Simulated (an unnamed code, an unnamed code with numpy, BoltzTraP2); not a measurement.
# Band extrema and thermoelectric coefficients of ZrSeS, part 2 of 2

Wanted: the gap, valleys, effective masses and constant-relaxation-time transport of ZrSeS.

unnamed code; DFT LDA, scalar-relativistic, plane waves, PAW.

So far, gap on the ground-state mesh (eV): step 2 (a first look on a coarse mesh) 0.574; step 3 (relaxation, smearing width 0.02 eV) 0.251; step 5 (tight relaxation) 0.251; step 7 (curvature at the band edges) 0.251. Also hole density-of-states mass at 300 K (m_e): step 8 (Boltzmann transport at constant relaxation time) 1.34.

## Step 9: The same bands in BoltzTraP2

A public code on the same bands checks the own sums.

This step: DFT LDA, scalar-relativistic, plane waves, PAW; rigid bands, constant relaxation time (BoltzTraP2 26.3.1).

On the command line:

```
$ btp2 -vv -n 2 interpolate -m 8 -e -0.1 -E 0.1 boltztrap.boltztrap
$ btp2 -vv -n 2 integrate interpolation.bt2 300:1000:300
```

Wall time 4.7 s (2 threads of INTEL XEON PLATINUM 8581C at 2.10GHz (Emerald Rapids), shared host); peak memory 0.87 GiB; 5.3 s of CPU time.

Resolved: 1.6 or more steps of the interpolation mesh to the thermal or Fermi wavevector, and some 400 points in the thermal shell; interpolated between the rows of .condtens and .halltens to the stated doping; y agrees with x. Transport, by row:

| T (K) | doping (cm^-3, + holes) | mu - E_VBM (eV) | S x (uV/K) | S z (uV/K) | sigma/tau x (1/(Ω m s)) | sigma/tau z (1/(Ω m s)) | kappa_e/tau x (W/(m K s)) | kappa_e/tau z (W/(m K s)) | R_H xyz, B along z (cm³/C) | resolved by the mesh |
| --- | --- | --- | --- | --- | --- | --- | --- | --- | --- | --- |
| 300 | -1.00e21 | 0.4444 | -67.5 | -29.2 | 5.89e19 | 1.38e19 | 4.36e14 | 8.77e13 | -0.003 | no |
| 300 | -3.00e20 | 0.3448 | -107.7 | -84 | 1.89e19 | 6.52e18 | 1.32e14 | 3.77e13 | -0.0113 | no |
| 300 | -1.00e20 | 0.2875 | -173.5 | -154.2 | 6.52e18 | 2.54e18 | 4.24e13 | 1.36e13 | -0.0361 | no |
| 300 | -3.00e19 | 0.2442 | -260.2 | -245 | 2.02e18 | 8.12e17 | 1.27e13 | 4.28e12 | -0.121 | no |
| 300 | -1.00e19 | 0.2123 | -349.4 | -331.8 | 6.80e17 | 2.78e17 | 4.41e12 | 1.78e12 | -0.36 | no |
| 300 | -1.00e18 | 0.1536 | -457.2 | -294.8 | 8.06e16 | 3.80e16 | 2.77e12 | 2.82e12 | -2.42 | no |
| 300 | 1.00e18 | 0.0918 | 370.8 | 475.1 | 6.26e16 | 7.70e16 | 3.32e12 | 1.68e12 | 7.19 | no |
| 300 | 1.00e19 | 0.0328 | 330.6 | 335.2 | 4.97e17 | 6.74e17 | 3.38e12 | 3.38e12 | 1.1 | no |
| 300 | 3.00e19 | -4.00e-4 | 242.1 | 240.9 | 1.49e18 | 2.06e18 | 9.40e12 | 1.01e13 | 0.371 | no |
| 300 | 1.00e20 | -0.0478 | 155.3 | 140.5 | 4.93e18 | 6.94e18 | 3.32e13 | 3.67e13 | 0.112 | no |
| 300 | 3.00e20 | -0.1161 | 97.6 | 74.1 | 1.54e19 | 1.80e19 | 1.03e14 | 1.17e14 | 0.0323 | no |
| 300 | 1.00e21 | -0.2493 | 53.6 | 35 | 5.44e19 | 4.12e19 | 3.80e14 | 3.16e14 | 0.00848 | no |
| 600 | -1.00e21 | 0.4251 | -124.3 | -65.9 | 5.81e19 | 1.18e19 | 7.58e14 | 1.24e14 | -0.00291 | yes |
| 600 | -3.00e20 | 0.3139 | -193.8 | -141.2 | 1.83e19 | 5.16e18 | 2.49e14 | 5.32e13 | -0.0106 | no |
| 600 | -1.00e20 | 0.2396 | -265.7 | -200.1 | 6.34e18 | 2.03e18 | 1.10e14 | 4.38e13 | -0.0314 | yes |
| 600 | -3.00e19 | 0.1762 | -289.5 | -115.5 | 2.31e18 | 9.17e17 | 1.10e14 | 7.48e13 | -0.065 | yes |
| 600 | -1.00e19 | 0.1403 | -195.2 | 74.7 | 1.47e18 | 8.08e17 | 1.47e14 | 8.51e13 | -0.0188 | no |
| 600 | -1.00e18 | 0.1194 | -76.1 | 182 | 1.30e18 | 9.10e17 | 1.62e14 | 7.76e13 | 0.0757 | no |
| 600 | 1.00e18 | 0.1136 | -38.4 | 206.4 | 1.28e18 | 9.59e17 | 1.64e14 | 7.46e13 | 0.104 | no |
| 600 | 1.00e19 | 0.0933 | 90.1 | 259.4 | 1.35e18 | 1.23e18 | 1.56e14 | 6.25e13 | 0.197 | no |
| 600 | 3.00e19 | 0.0569 | 228.6 | 274.6 | 1.94e18 | 2.13e18 | 1.18e14 | 4.86e13 | 0.219 | yes |
| 600 | 1.00e20 | -0.0102 | 234.1 | 209.4 | 5.22e18 | 6.02e18 | 9.68e13 | 6.76e13 | 0.0948 | yes |
| 600 | 3.00e20 | -0.0949 | 164.8 | 130.2 | 1.56e19 | 1.62e19 | 2.06e14 | 1.78e14 | 0.0308 | no |
| 600 | 1.00e21 | -0.2392 | 92.7 | 66.5 | 5.39e19 | 4.12e19 | 6.83e14 | 5.37e14 | 0.00853 | yes |
| 900 | -1.00e21 | 0.3968 | -162.8 | -94.9 | 5.65e19 | 1.01e19 | 1.02e15 | 1.72e14 | -0.00283 | yes |
| 900 | -3.00e20 | 0.2672 | -233.5 | -129.9 | 1.83e19 | 4.44e18 | 5.10e14 | 1.90e14 | -0.00897 | yes |
| 900 | -1.00e20 | 0.1826 | -226.6 | -12.2 | 8.13e18 | 2.80e18 | 6.08e14 | 2.91e14 | -0.012 | yes |
| 900 | -3.00e19 | 0.134 | -128.7 | 120.8 | 5.87e18 | 2.92e18 | 7.57e14 | 2.92e14 | 0.00308 | no |
| 900 | -1.00e19 | 0.118 | -77.5 | 157.1 | 5.57e18 | 3.15e18 | 7.87e14 | 2.78e14 | 0.0156 | no |
| 900 | -1.00e18 | 0.1095 | -48 | 172.6 | 5.49e18 | 3.32e18 | 7.94e14 | 2.68e14 | 0.0225 | no |
| 900 | 1.00e18 | 0.1078 | -42.1 | 175.4 | 5.48e18 | 3.35e18 | 7.94e14 | 2.67e14 | 0.0237 | no |
| 900 | 1.00e19 | 0.0991 | -11.3 | 188.7 | 5.47e18 | 3.56e18 | 7.94e14 | 2.57e14 | 0.0299 | no |
| 900 | 3.00e19 | 0.083 | 44.1 | 206 | 5.60e18 | 4.04e18 | 7.76e14 | 2.38e14 | 0.0404 | no |
| 900 | 1.00e20 | 0.032 | 167.1 | 216.9 | 7.32e18 | 6.40e18 | 6.26e14 | 2.01e14 | 0.0515 | yes |
| 900 | 3.00e20 | -0.0618 | 193.8 | 169.1 | 1.63e19 | 1.48e19 | 4.73e14 | 2.66e14 | 0.0279 | yes |
| 900 | 1.00e21 | -0.2217 | 124.1 | 97.2 | 5.28e19 | 3.92e19 | 9.61e14 | 7.12e14 | 0.00855 | yes |

Where its mesh resolves the carriers it lies within 3 µV/K of the own sums, in the mean over directions.

## Step 10: Transport again, with the gap or the interpolation changed

Another number of star functions tests whether the interpolation has settled.

This step: DFT LDA, scalar-relativistic, plane waves, PAW (unnamed code with numpy post-processing).

This step gave:

```yaml
hole_density_of_states_mass_at_300_k: 1.31 m_e, all valleys
electron_density_of_states_mass_at_300_k: 1.55 m_e, all valleys; rough where light
```

Mean of the diagonal. The Seebeck coefficient by n-type doping:

| n-type doping (cm^-3) | 300 K (μV/K) | 600 K (μV/K) | 900 K (μV/K) |
| --- | --- | --- | --- |
| 1.0e17 | - | - | 30.7 |
| 1.0e18 | - | 12.4 | 28.6 |
| 3.0e18 | - | -14.8 | 23.7 |
| 1.0e19 | - | -102 | 6.5 |
| 3.0e19 | - | -231 | -40.8 |
| 1.0e20 | - | -243 | -154 |
| 3.0e20 | - | -176 | -199 |
| 1.0e21 | -57.3 | -106 | -141 |

Mean of the diagonal. Seebeck coefficient against p-type doping:

| p-type doping (cm^-3) | 600 K (μV/K) | 900 K (μV/K) |
| --- | --- | --- |
| 1.0e17 | - | 31.2 |
| 1.0e18 | 39.6 | 33.4 |
| 3.0e18 | 66.3 | 38.3 |
| 1.0e19 | 148 | 55 |
| 3.0e19 | 249 | 99.3 |
| 1.0e20 | 229 | 186 |
| 3.0e20 | 154 | 186 |
| 1.0e21 | 82.7 | 114 |

The hot, lightly doped rows show conduction by both carriers. Its onset is set by the gap, which a semilocal level does not get right.

Settings: bands on 18×18×10 points, 391 star functions (1 a point), sums on 55×55×28; no shift of the gap.

For p-type 1e18 cm⁻³ at 900 K the Seebeck coefficient goes from 31 to 33 µV/K.

## Step 11: Results

* gap: 0.251 eV, indirect
* valence-band maximum: Γ
* conduction-band minimum: L
* electron masses (mₑ): 0.233, 0.515, 2.71
* electron valleys: 3
* hole masses along [100], from the top branch down (mₑ): 0.273, 0.166, 0.489
* hole masses along [001], from the top branch down (mₑ): 1.7, 1.7, 0.155
* Seebeck coefficient at 300 K, n-type 1e19 cm⁻³ (x, y, z): -352, -352, -335 µV/K
* Seebeck coefficient at 300 K, p-type 1e19 cm⁻³ (x, y, z): 335, 335, 337 µV/K

In words: ZrSeS has an indirect gap of 0.25 eV at this level, from Γ to L. The conduction valley is strongly anisotropic: its heaviest mass is 12 times its lightest. The valence top is 2-fold degenerate, so holes have several branches whose masses depend on direction. At 1e20 cm⁻³ and 300 K the power factor over τ is about equal for electrons and holes. At low doping and high temperature, carriers excited across this gap cut the Seebeck coefficient and raise the Lorenz number. BoltzTraP2 and the finer own interpolation differ by 0 µV/K in the median over 12 shared points, 3 at most. Semilocal functionals usually give gaps that are too small, and light masses that are too light along with them. Spin–orbit coupling is left out, which can shift and split bands of the heavier elements.

[Launcher and loader lines and one remark on files are left out of these logs.]

[Logs are printed without paths, hosts, clocks, repeated set-up lines and the standing remarks that a program may print on its own settings, such as how far it seeks lower states.]

[Hosts, paths, dates, database ids (printed as entryN), source tags and the programs' standing remarks are cut or masked in the printed files.]
